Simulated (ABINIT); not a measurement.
# Beyond one shot: SiC (P6_3mc), part 3 of 3

Wanted: G0W0 and self-consistent gaps of SiC (P6_3mc), with the cost of the cycles.

ABINIT 10.8.3; PBE and many-body steps on it, plane waves. Known limits of the many-body steps: not at the basis limit; coarse k mesh.

So far. Step 10 (evGW, cycle 1): Against G0W0 in ABINIT (3×3×1 mesh, 213 bands, screening to 130.6 eV, Godby-Needs plasmon pole), the gap moves by +0.219 eV. Step 13 (evGW, cycle 2): Against the cycle before, the gap moves by +0.012 eV.

## (15) Screening, 3×3×1 mesh, 213 bands, screening to 130.6 eV

This step: RPA screening on PBE from quasiparticle energies, plane waves, norm-conserving pseudopotentials.

run.abi reads:

```
acell 3*1.0 Angstrom
rprim 
  3.076621010229 -0.000000000007 0.000000000000
  -1.538310505109 2.664431952678 0.000000000000
  0.000000000000 0.000000000000 15.098084320000
ntypat 2
znucl 14 6
natom 12
typat 1 1 1 1 1 1 2 2 2 2 2 2
xred 
  0.333333333333 0.666666666667 0.832986150000
  0.666666666667 0.333333333333 0.332986150000
  0.666666666667 0.333333333333 0.666500600000
  0.333333333333 0.666666666667 0.166500600000
  0.000000000000 0.000000000000 0.499729420000
  0.000000000000 0.000000000000 0.999729420000
  0.000000000000 0.000000000000 0.874366410000
  0.000000000000 0.000000000000 0.374366410000
  0.333333333333 0.666666666667 0.707996780000
  0.666666666667 0.333333333333 0.207996780000
  0.666666666667 0.333333333333 0.541521640000
  0.333333333333 0.666666666667 0.041521640000
pp_dirpath "pseudos"
pseudos "Si.upf, C.upf"
ecut 37
ngkpt 3 3 1
nshiftk 1
shiftk 0 0 0
kptopt 1
chksymbreak 0
istwfk *1
occopt 1
irdwfk 1
optdriver 3
nband 213
ecuteps 4.8
inclvkb 2
awtr 1
symchi 1
irdqps 1
gwcalctyp 10
nqptdm 2
qptdm 
  0.3333333333 0.0000000000 0.0000000000
  0.3333333333 0.3333333333 0.0000000000
indata_prefix "in"
outdata_prefix "out"
tmpdata_prefix "tmp"
```

mrgscr.stdin reads:

```
2
merged
q0_SCR
out_SCR
1
```

Launch:

```bash
$ OMP_NUM_THREADS=1 mpirun -n 8 abinit run.abi > log; mrgscr < mrgscr.stdin
```

Numbers of over 12 decimals in the logs are rounded to 6 here.

The log of the run:

```text
.Version 10.8.3 of ABINIT. v10.8.2 released Aug 2026.

 Symmetries : space group P6_3 m c (#186); Bravais hP (primitive hexag.)
[... echo of the input left out ...]
== DATASET  1 ==================================================================
-   mpi_nproc: 8, omp_nthreads: 1 (-1 if OMP is not activated)

--- !DatasetInfo
iteration_state: {dtset: 1, }
dimensions: {natom: 12, nkpt: 3, mband: 213, nsppol: 1, nspinor: 1, nspden: 1, mpw: 9054, }
cutoff_energies: {ecut:  37.0, pawecutdg:  -1.0, }
[...]
q-point number  2        q = ( 0.333333, 0.333333, 0.000000) [r.l.u.]
--------------------------------------------------------------------------------
[... chi0 elements left out ...]
  Average fulfillment of the sum rule on Im[epsilon] for q-point    3 :     83.11  [%]

== END DATASET(S) ==============================================================
================================================================================

 -outvars: echo values of variables after computation  --------
           etotal      0.0000000000E+00
            nband         213
             nkpt           3
          spgroup         186
 [... the other variables as echoed above ...]

 Calculation completed.
```

The job ended after 9.4 s (8 MPI ranks of Arm Neoverse V2, shared host; peak memory 1.5 GiB).

This step gave:

| Quantity | Value |
| --- | --- |
| plasma frequency | 23.12 eV |
| plane waves in the screening matrix | 407 |

This screening reads the quasiparticle levels of the cycle before.

## (16) evGW, cycle 3

This step: evGW on PBE, plane waves, norm-conserving pseudopotentials.

Changes to run.abi since step 15:

```diff
@@ -33,14 +33,20 @@
 irdwfk 1
-optdriver 3
+optdriver 4
 nband 213
-ecuteps 4.8
-inclvkb 2
-awtr 1
-symchi 1
-irdqps 1
 gwcalctyp 10
-nqptdm 2
-qptdm 
+ecutsigx 37
+symsigma 1
+nkptgw 3
+kptgw 
+  0.0000000000 0.0000000000 0.0000000000
   0.3333333333 0.0000000000 0.0000000000
   0.3333333333 0.3333333333 0.0000000000
+bdgw 
+  1 37
+  1 37
+  1 37
+ecuteps 4.8
+irdscr 1
+ppmodel 1
+irdqps 1
 indata_prefix "in"
```

Launch:

```bash
$ OMP_NUM_THREADS=1 mpirun -n 8 abinit run.abi > log
```

The log of the run:

```text
.Version 10.8.3 of ABINIT. v10.8.2 released Aug 2026.

 Symmetries : space group P6_3 m c (#186); Bravais hP (primitive hexag.)
[... echo of the input left out ...]
== DATASET  1 ==================================================================
-   mpi_nproc: 8, omp_nthreads: 1 (-1 if OMP is not activated)

--- !DatasetInfo
iteration_state: {dtset: 1, }
dimensions: {natom: 12, nkpt: 3, mband: 213, nsppol: 1, nspinor: 1, nspden: 1, mpw: 9054, }
cutoff_energies: {ecut:  37.0, pawecutdg:  -1.0, }
[...]
Convergence of QP corrections
 >>>>> For spin  1 <<<<<
.  kptgw no:  1; Maximum DeltaE = (  -0.046  -0.009) for band index:  2
.  kptgw no:  2; Maximum DeltaE = (  -0.016  -0.008) for band index:  1
.  kptgw no:  3; Maximum DeltaE = (  -0.005   0.015) for band index:  3

== END DATASET(S) ==============================================================
================================================================================

 -outvars: echo values of variables after computation  --------
           etotal      0.0000000000E+00
            nband         213
             nkpt           3
          spgroup         186
 [... the other variables as echoed above ...]

 Calculation completed.
```

The job ended after 90 s (8 MPI ranks; peak memory 3.4 GiB).

This step gave:

| Quantity | Value |
| --- | --- |
| quasiparticle gap on the points computed | 3.699 eV |
| gap of the density functional on the mesh | 2.828 eV |
| k of the valence top | 0, 0, 0 |
| k of the conduction bottom | 0.3333, 0, 0 |
| least direct quasiparticle gap on the computed points | 4.711 eV |

Against the cycle before, the gap moves by +0.001 eV.

## (17) The runs together

Times are wall times on 8 MPI ranks of Arm Neoverse V2, shared host, good to a factor of about two. A run's time includes the screening step that it read.

```csv
run,mesh,bands,screening cutoff (eV),DFT gap (eV),gap on the mesh (eV),direct (eV),ε∞ used,time
G0W0,3×3×1,213,130.6,2.828,3.467,4.407,9.78,39 s
"evGW0, cycle 1",3×3×1,213,130.6,2.828,3.572,4.597,9.78,2 min
"evGW0, cycle 2",3×3×1,213,130.6,2.828,3.544,4.539,9.78,2 min
"evGW0, cycle 3",3×3×1,213,130.6,2.828,3.540,4.539,9.78,2 min
"evGW, cycle 1",3×3×1,213,130.6,2.828,3.686,4.697,8.74,2 min
"evGW, cycle 2",3×3×1,213,130.6,2.828,3.698,4.710,8.59,2 min
"evGW, cycle 3",3×3×1,213,130.6,2.828,3.699,4.711,8.58,2 min
```

## (18) What came out

```json
{
 "G0W0": "3.467 eV",
 "evGW0, cycle 1": "3.572 eV",
 "evGW0, cycle 2": "3.544 eV",
 "evGW0, cycle 3": "3.540 eV",
 "evGW, cycle 1": "3.686 eV",
 "evGW, cycle 2": "3.698 eV",
 "evGW, cycle 3": "3.699 eV",
 "known limits": "not at the basis limit; coarse k mesh"
}
```

Only the bands that the input lists are updated; the others, empty or deep, keep the functional's energies or take a rigid shift. The evGW loop starts from the last levels of evGW0, so its cycles and time come on top of those. evGW0 ends at 3.54 eV, +0.07 eV from G0W0, after 3 cycles that took 4.5 min beside the first screening; the last moved the gap by 0.004 eV. evGW ends at 3.70 eV, +0.23 eV from G0W0, after 3 cycles that took 6.1 min beside the first screening; the last moved the gap by 0.001 eV. The first cycle of evGW0 takes the full correction, without the factor Z, so it overshoots the one-shot value. Against experiment, by evGW, cycle 3: the gap of 3.70 eV lies +0.70 eV from the measured 3 eV (optical, 2017); the gap of 3.70 eV lies +0.67 eV from the measured 3.03 eV (indirect, quoted 2018); the gap of 3.70 eV lies +0.68 eV from the measured 3.02 eV (kind not stated, quoted 2020). An exciton line or allowed optical edge lies below the quasiparticle gap by the binding energy; a forbidden edge can push the onset above it. These are gaps on the mesh, at modest bands and cutoff. The calculation has static nuclei and no excitons; a measured gap holds zero-point and thermal motion, which mostly lowers it. Bands and cutoff are finite, so the gap is not at the basis limit. The miss can reach some tenths of an eV and take either sign; the mesh is an error of its own. In the G0W0 runs levels were corrected at 2 k points alone, so a gap called «on the mesh» is the least over those, and an edge elsewhere would be missed. A denser mesh or path gives a starting gap of 2.02 eV: the GW mesh misses a band edge, so its gaps are not the fundamental one. The 3×3×1 mesh is coarse for this cell, which bears on the long-range parts of exchange and screening. In the updated screening the q = 0 part is built from Kohn-Sham bands under a rigid shift, the other q from the quasiparticle levels.

[Paths, hosts, dates, memory and timing lines, banners, echoed tables and standing remarks are left out of the program output.]

[Logs are printed without paths, hosts, clocks, repeated set-up lines and the standing remarks that a program may print on its own settings, such as how far it seeks lower states.]

[Runs of the session that timed out or met a known fault of the program may be left out.]

[Hosts, paths, dates, database ids (printed as entryN), source tags and the programs' standing remarks are cut or masked in the printed files.]

[G0W0 gaps are taken among the corrected bands and points alone; a level outside them can change the order at an edge.]

[Where the unnamed code stands beside ABINIT at settings called matched, ABINIT's density can come from a denser mesh and the files from another edition; pairs whose starting gaps differed by over 0.03 eV were left out, so agreement reads better than it is.]
